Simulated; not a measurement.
# The substitutional impurity Na_Zn in ZnS (F-43m) at charge +1, part 2 of 2

Aim: the structure, spin and electronic states of Na_Zn in ZnS (F-43m) with charge +1. The model is a cell of 54 host atoms with 1 Zn taken out and 1 Na put in.

Plane-wave PAW DFT, r2SCAN; relaxation and single points of a defect supercell at fixed charge in a uniform background.

So far: The starting structure; Relaxing the atoms, r2SCAN.

## Step 3: Single point

Level of this step: plane-wave PAW DFT, r2SCAN; single point of a charged defect supercell on the structure relaxed with r2SCAN; PAW set soft_1.

The relaxed structure is kept and the sampling changed to a 2×2×2 shifted mesh. This run also reports how far each state near the gap is spread, and the spin density at the nuclei.

The sampling is now a 2×2×2 shifted mesh.

qp1_M2.point/input.yaml

```yaml
crystal:
  checkpoint: "../qp1_M2.relax.run"
  host: checkpoint
total_charge: 1
basis:
  ecutwfc: 500
  xc_grid: 2
hamiltonian:
  xc: r2scan
  pseudopotentials: { kind: paw, paw: { folder: soft_1 } }
kpoints:
  mp_grid: { grid: [2, 2, 2], shift: [0.5, 0.5, 0.5] }
magnetization:
  spin_polarized: true
  initial_magnetization: 2
  spin_locking: { lock_magnetization: hard }
scf:
  occupations: { method: fermi_dirac, width: 0.01 }
  max_iter: 60
output:
  forces: true
  eigenvalues: true
  charged_corrections:
    epsilon: 6.09
    static_epsilon: 9.21
    defect_position: [0.666667, 0.333333, 0.666667]
  eigenstates: { localisation: true }
  populations: true
  efg: {}
checkpoint:
  read: "../qp1_M2.relax.run"
  write: "../qp1_M2.point.run"
  compress: false
  write_wavefunctions: false
  write_every: 100000
```

Started as:

```console
dft run input.yaml --threads 4 --pin off --max-ram 15073MiB --backend cpu --events-out ev --progress --plain --runs-dir out
```

Numbers of over 12 decimals in the logs are rounded to 6 here.

The log of the run:

```text
[...]
crystal.checkpoint: the structure is that of <dir>, a `relax` run, at its step 4: its result, under r2scan at a charge of 1 e; 54 atoms read, 0 with a starting moment; crystal.structure_sha256 for this input is
[...]
Crystal: 54 atoms, lattice volume = 1057.178 Å³
Basis set: ecut = 500 eV, 26813 PW (Γ), exchange–correlation on 180×180×180 points (8 copies of the dense FFT grid, shifted against one another)
Bands: 296, of which v1, the nominal top of the filled ones, is band 241 counted from 1 (240 counted from 0)
Symmetry: 1 space group operations
[...]
k-points: 4 of 8 (time reversal used)
[...]
Stability of the state it starts from, as read at its close in the collinear treatment: not read, because the mixer in use, unlike msr1, does not test its closes by its own steps (another_mixer); its run was given moments
Starting moments: Σ|m| = 2 μB on 54 of 54 sites; this step starts from the density that it was given
[...]
SCF iter  15: F=-112469.917205 eV  HF=-112469.917205 eV  |F-HF|=4.90e-9  |Δ(HF+E_count)|=   1.82e-9  Δρ=5.51e-7 (↑4.90e-7 ↓5.51e-7)  dr2=9.67e-9  dr2_τ=8.89e-11  dr2_m=3.54e-10  M=2.000 μB ∫|m|=2.215 μB  ethr=6.49e-12  ⟨swp⟩=3.0  Hψ=6107  notcnv=0
SCF 1 converged in 15 iterations: F = -112469.917205 eV  dr2 = 9.67e-9
[...]
this state was not tested for a lower state beside it, because the mixer in use, unlike msr1, does not test its closes by its own steps (another_mixer; see scf.mixing.algorithm and scf.lower_state_search)
SCF converged after 15 iterations
Magnetization: 2.0000 μB (242.0000 up, 240.0000 down)
Absolute magnetization: 2.2249 μB (∫|ρ↑−ρ↓|, with the PAW one-centre terms)
[...]
Per-site moments (μB) at R_I (Å): [(0.00334231, 0.960445), (0.073022, 0.959560), (0.00344939, 0.960805), [... 51 left out ...]
Free energy (F): -112469.917205 eV
[...]
Internal energy: -112469.916429 eV  (E = F + TS)
E sigma→0 (E₀):  -112469.916817 eV
Entropy (-TS):   -0.000776 eV (-0.014 meV/atom)
Fermi energy:    5.350006 (↑ 7.053377, ↓ 5.246685) eV
[...]
--- Forces (eV/Å), atoms counted from 1 ---
  atom   1  Zn     0.02043878     0.01134947     0.02381345
  atom   2  S     -0.01730382     0.01264440    -0.01913797
  [... 19 atoms left out ...]
  atom  22  S     -0.08408648    -0.08548907    -0.08312367
  [... 1 atom left out ...]
  atom  24  S     -0.05000507    -0.05355541    -0.01874058
  [... 3 atoms left out ...]
  atom  28  S     -0.04807529    -0.02088296    -0.05329407
  atom  29  Zn     0.19250771     0.00905922     0.00494172
  [... 10 atoms left out ...]
  atom  40  S     -0.01856142    -0.04875255    -0.04820286
  atom  41  Zn     0.00641996     0.18857916     0.00078829
  [... 1 atom left out ...]
  atom  43  Zn     0.01725545     0.01562128     0.13950499
  [... 1 atom left out ...]
  atom  45  Zn     0.00010168    -0.00124547     0.18730580
  [... 1 atom left out ...]
  atom  47  Na     0.06102752     0.05494730     0.05076916
  [... 5 atoms left out ...]
  atom  53  Zn     0.01974294     0.14511691     0.01914553
  [... 1 atom left out ...]
  max |Σ_I F_I| component: 1.54e-3 eV/Å
--- PAW observables at the nuclei: V_zz in 10²¹ V/m², potentials from the cell's mean, atoms counted from 1 ---
  [... 42 lines on atoms farther from the defect left out ...]
  atom  22  S  V_zz =    -3.587652   η = 0.0027   by run symmetry: allowed
            electrostatic potential = -1632.788079 V   contact ρ = 19866.250606 e/Å³   contact ρ_s (e/Å³): all electrons +0.310471, valence +0.271321
  [... 2 lines on atoms farther from the defect left out ...]
  atom  24  S  V_zz =    -4.110458   η = 0.1093   by run symmetry: allowed
[...]
atom  28  S  V_zz =    -4.121240   η = 0.1060   by run symmetry: allowed
[...]
atom  29  Zn V_zz =    -1.356910   η = 0.3346   by run symmetry: allowed
[...]
atom  40  S  V_zz =    -4.127763   η = 0.1057   by run symmetry: allowed
[...]
atom  41  Zn V_zz =    -1.363325   η = 0.3069   by run symmetry: allowed
[...]
atom  43  Zn V_zz =    -1.482442   η = 0.0771   by run symmetry: allowed
[...]
atom  45  Zn V_zz =    -1.390703   η = 0.2888   by run symmetry: allowed
[...]
atom  47  Na V_zz =    +0.062427   η = 0.4547   by run symmetry: allowed
[...]
atom  53  Zn V_zz =    -1.503249   η = 0.0445   by run symmetry: allowed
[...]
--- Charged-cell corrections in eV (Makov–Payne, q = +1.000 e, ε = 6.090 of the electrons, 9.210 with the ions) ---
[...]
E_corr1          = +0.335193  (monopole, q²α_M/2εL)
  F Makov-Payne    = n/a  (the rows are of the electrons' constant alone; dft place-levels tells what screens the charge)
[...]
--- Band table (eV; the first three rows and the last of 8) ---
[...]
[... further k-points left out ...]
--- Löwdin populations: 54 sites ---
  site symbol       q [e]    m [muB]
     0     Zn     10.6706     0.0006
     1      S      7.0659     0.1123
  [... 19 atoms left out ...]
    21      S      7.0454     0.1909
  [... 1 atom left out ...]
    23      S      7.0495     0.2002
  [... 3 atoms left out ...]
    27      S      7.0497     0.2000
    28     Zn     10.6616     0.0023
  [... 10 atoms left out ...]
    39      S      7.0498     0.2006
    40     Zn     10.6617     0.0023
  [... 1 atom left out ...]
    42     Zn     10.6611     0.0021
  [... 1 atom left out ...]
    44     Zn     10.6619     0.0023
  [... 1 atom left out ...]
    46     Na      8.3950    -0.0054
  [... 5 atoms left out ...]
    52     Zn     10.6613     0.0021
  [... 1 atom left out ...]
  spilling = 0.010179 (of n_electrons = 482.000000)
```

The job ended after 8.5 min (4 threads of Arm Neoverse V1, shared host; peak memory 8.1 GiB; 33 min of CPU time).

Under r2SCAN at a 2×2×2 shifted mesh the largest force component on this structure is 0.19 eV/Å, so it isn't at rest in these settings.

From eigenstates.tsv, first k-point; energies on the run's zero. The participation number counts the atoms that a state is spread over, of 54; bands count from 0.

```tsv
spin	band	energy (eV)	occupation	participation	largest share on	share
down	234	4.869	1.00	32.1	S24	0.05
down	235	4.943	1.00	31.6	S46	0.06
down	236	4.944	1.00	31.6	S30	0.07
down	237	5.112	1.00	11.8	S22	0.24
down	238	5.181	1.00	22.6	S24	0.12
down	239	5.181	1.00	22.5	S40	0.15
down	240	5.529	0.00	25.1	S24	0.11
down	241	5.530	0.00	25.1	S40	0.13
down	242	8.722	0.00	51.2	Zn15	0.03
down	243	9.430	0.00	44.9	Zn3	0.03
down	244	9.607	0.00	37.9	Zn21	0.07
up	236	4.846	1.00	27.7	S40	0.09
up	237	4.942	1.00	34.0	S22	0.10
up	238	5.033	1.00	28.5	S24	0.10
up	239	5.034	1.00	28.5	S40	0.11
up	240	5.406	1.00	40.2	S24	0.05
up	241	5.406	1.00	40.2	S40	0.05
up	242	8.694	0.00	51.3	Zn15	0.03
up	243	9.409	0.00	44.3	Zn45	0.03
up	244	9.587	0.00	37.2	Zn21	0.07
up	245	9.727	0.00	48.9	Zn27	0.04
up	246	9.727	0.00	49.0	Zn39	0.04
```

Under r2SCAN at the first k-point of a 2×2×2 shifted mesh, the highest filled state is spin up, spread over 40 of 54 atoms, and the lowest empty one, 0.12 eV above it, is spin down, spread over 25 of 54 atoms.

Löwdin populations of the atoms near the centre, and their excess over far atoms of the same element, which can also hold differences between inequivalent host sites (the log counts sites from 0):

```tsv
atom	distance from the centre (Å)	electrons	excess
Na47	0.06	8.395	-
S22	2.49	7.045	-0.044
S24	2.58	7.050	-0.040
S28	2.59	7.050	-0.039
S40	2.60	7.050	-0.039
Zn29	3.82	10.662	-0.008
Zn45	3.82	10.662	-0.008
Zn41	3.82	10.662	-0.008
```

The largest moments in the atoms' spheres: S40 0.12, S24 0.12, S28 0.12, S22 0.12, S16 0.07, S2 0.07 μB.

Contact couplings A = (2/3) μ0 ge μB gN μN ρs / (2S h), for each element's most abundant magnetic isotope:

```tsv
atom	isotope	distance from the centre (Å)	contact spin density (e/Å³)	A (MHz)
S40	33S	2.60	0.348	8.9
S24	33S	2.58	0.346	8.8
S28	33S	2.59	0.346	8.8
S22	33S	2.49	0.310	7.9
Zn29	67Zn	3.82	-0.343	-7.1
Zn41	67Zn	3.82	-0.342	-7.1
Zn45	67Zn	3.82	-0.342	-7.1
Zn5	67Zn	3.84	-0.336	-7.0
Zn25	67Zn	3.83	-0.335	-7.0
Zn9	67Zn	3.84	-0.335	-7.0
```

From the caveats of place-levels on the r2SCAN run of this state at a 2×2×2 shifted mesh, each cut to its opening words:

- charge +1 (2 μB): it parts from the run at its places by a charge that spreads by about 2 Å along one vector (1.6 Å or more is wide), by its potential at epsilon 6.09, taken for [...]
- charge +1 (2 μB): its alignment with the host at atomic sites is doubtful: the mean over the far sites moves by -0.0965 eV from their farther parts to their nearer, more than [...]
- charge +1 (2 μB): the host's ions (past the first shell or, of a walk that freed a part, those that it held) aren't shown at rest: they stand up to 0.030 Å off their sites, 0.74 [...]
- charge +1 (2 μB): its moments are held at its close (magnetization.spin_locking), by a field of 0.056 eV a Bohr magneton, and its energy and levels are of the state that this [...]
- charge +1 (2 μB): flagged: stability check not made

## Step 4: Outcome

| Property | Result |
| --- | --- |
| charge | +1 |
| total moment | 2.00 μB, locked in the input |
| energy over the lowest state of this charge, uncorrected | 0.05 eV |
| energy gained in the first finished relaxation of this state as set up | 1.28 eV, from the randomly displaced start |
| largest displacement from the ideal sites | 0.26 Å |
| neighbours of Na47 | S 2.55, S 2.57, S 2.57, S 2.57, Zn 3.78, Zn 3.78, Zn 3.79, Zn 3.83, Zn 3.83, Zn 3.83, Zn 3.84, Zn 3.84, Zn 3.84 Å |
| move of Na47 off its site | 0.07 Å |
| highest filled state at the first k-point | spin up, spread over 40 of 54 atoms |
| lowest empty state at the first k-point | 0.12 eV above it, spin down, spread over 25 of 54 atoms |
| largest moment in an atom's sphere | 0.12 μB on S40; 3 others come within a tenth of that |

In words: At charge +1 the cell relaxes by 1.28 eV from its start (a figure that depends in part on that start) in its first finished relaxation; after the last one (r2SCAN) atoms stand up to 0.26 Å from the ideal sites; at the first k-point the highest filled state is spread over 40 of 54 atoms and the lowest empty one lies 0.12 eV above it. place-levels (r2SCAN) holds charge +1 at 0 μB (lowest) and 2 μB (0.07 eV over the lowest), and puts (+1/0) at 0.00 eV (with band filling) above the valence top, with a gap of 2.70 eV. Another run of this charge, with another spin or start, lies 0.05 eV lower under r2SCAN at a 2×2×2 shifted mesh, a margin that sampling or further relaxation can turn. The energy fell by 1.282 eV from the randomly displaced start; against the sites as typed, S40 ends farthest off, by 0.26 Å, once the mean shift is taken out. Under r2SCAN the spin or a carrier reads as spread out; as far as it is, those hyperfine couplings shrink as the cell grows and aren't those of a centre alone. What this leaves open: r2SCAN makes the gap too small and tends to spread out bound carriers; force components of up to 0.19 eV/Å remain in a run at the final settings.

[Logs are printed without paths, hosts, clocks, repeated set-up lines and the standing remarks that a program may print on its own settings, such as how far it seeks lower states.]

[Hosts, paths, dates, database ids (printed as entryN), source tags and the programs' standing remarks are cut or masked in the printed files.]

[A defect's name tells the site on which it was built; relaxed atoms can leave that site.]

[For some hosts the program warned that the k-mesh of the response run may be too coarse for force constants and the static dielectric constant; such warnings are not shown here.]
